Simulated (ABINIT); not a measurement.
Two runs on ZrSe3 (P2_1/m).

It takes space group P2_1/m (No. 11, monoclinic). Conventional cell: a = 5.411 Å, b = 3.749 Å, c = 9.444 Å, α = 90.00°, β = 97.48°, γ = 90.00°. Zr has 8 Se at 2.72 to 2.87 Å nearest. Se has 4 Zr at 2.72 to 2.87 Å nearest. Nearest to Se lie 1 Se at 2.34 Å and 2 Zr at 2.73 Å. Nearest to Se lie 1 Se at 2.34 Å and 2 Zr at 2.74 Å. Farther neighbours and most contacts between anions are not listed.

```cif
data_structure
_symmetry_space_group_name_H-M 'P 1'
_symmetry_Int_Tables_number 1
_cell_length_a 5.4109
_cell_length_b 3.7488
_cell_length_c 9.4440
_cell_angle_alpha 90.000
_cell_angle_beta 97.480
_cell_angle_gamma 90.000
_cell_volume 189.94
loop_
_atom_site_label
_atom_site_type_symbol
_atom_site_fract_x
_atom_site_fract_y
_atom_site_fract_z
_atom_site_occupancy
Zr1 Zr 0.28500 0.25000 0.65600 1
Zr2 Zr 0.71500 0.75000 0.34400 1
Se3 Se 0.76200 0.25000 0.55400 1
Se4 Se 0.23800 0.75000 0.44600 1
Se5 Se 0.45600 0.25000 0.17400 1
Se6 Se 0.54400 0.75000 0.82600 1
Se7 Se 0.88800 0.25000 0.16900 1
Se8 Se 0.11200 0.75000 0.83100 1
```

The cell and positions come from the Crystallography Open Database and are kept as given unless a step says otherwise.

The first (ABINIT, G0W0 on LDA, norm-conserving files, 2×4×1 mesh, 209 bands, screening to 106.1 eV, Godby-Needs plasmon pole) moved the gap on the mesh from 0.29 eV to 0.79 eV.

What gap does the second give (ABINIT, evGW on LDA, norm-conserving files, 2×4×1 mesh, 209 bands, screening to 106.1 eV, Godby-Needs plasmon pole, carried to self-consistency)?

0.96 eV, that is +0.18 eV from the first. Updating W too weakens the screening and widens the gap further.

The 2×4×1 mesh is coarse for this cell, which bears on the long-range parts of exchange and screening.

In the updated screening the q = 0 part is built from Kohn-Sham bands under a rigid shift, the other q from the quasiparticle levels.

Measured cost of this study's runs, whether or not they are used above (ABINIT, LDA, ZrSe3, 8 atoms, cutoff 48 Ha), on shared hosts:

| run | k-mesh | bands | screening cutoff | frequencies | hardware | runs | wall time |
| --- | --- | --- | --- | --- | --- | --- | --- |
| SCF | 4×4×2 | – | – | – | 16 MPI ranks of Arm Neoverse N1 | 1 | 7.6 min |
| states at fixed density | 2×4×1 | 229 | – | – | 6 MPI ranks × 2 threads of Arm Neoverse N1 | 1 | 3.9 min |
| screening | 2×4×1 | 209 | 3.9 Ha | plasmon pole | 16 MPI ranks of Arm Neoverse N1 | 1 | 5.2 min |
| G0W0 self-energy | 2×4×1 | 209 | 3.9 Ha | plasmon pole | 16 MPI ranks of Arm Neoverse N1 | 1 | 29 s |
| screening, one cycle | 2×4×1 | 209 | 3.9 Ha | plasmon pole | 16 MPI ranks of Arm Neoverse N1 | 4 | 2.2 to 3.2 min each |
| evGW self-energy, one cycle | 2×4×1 | 209 | 3.9 Ha | plasmon pole | 16 MPI ranks of Arm Neoverse N1 | 2 | 6.3 to 6.4 min each |

Each time is that of one step. Some steps read the files of earlier runs, which need not all be listed here.

[Paths, hosts, dates, memory and timing lines, banners, echoed tables and standing remarks are left out of the program output.]

[Logs are printed without paths, hosts, clocks, repeated set-up lines and the standing remarks that a program may print on its own settings, such as how far it seeks lower states.]

[Runs of the session that timed out or met a known fault of the program may be left out.]

[Hosts, paths, dates, database ids (printed as entryN), source tags and the programs' standing remarks are cut or masked in the printed files.]

[G0W0 gaps are taken among the corrected bands and points alone; a level outside them can change the order at an edge.]

[Where the unnamed code stands beside ABINIT at settings called matched, ABINIT's density can come from a denser mesh and the files from another edition; pairs whose starting gaps differed by over 0.03 eV were left out, so agreement reads better than it is.]
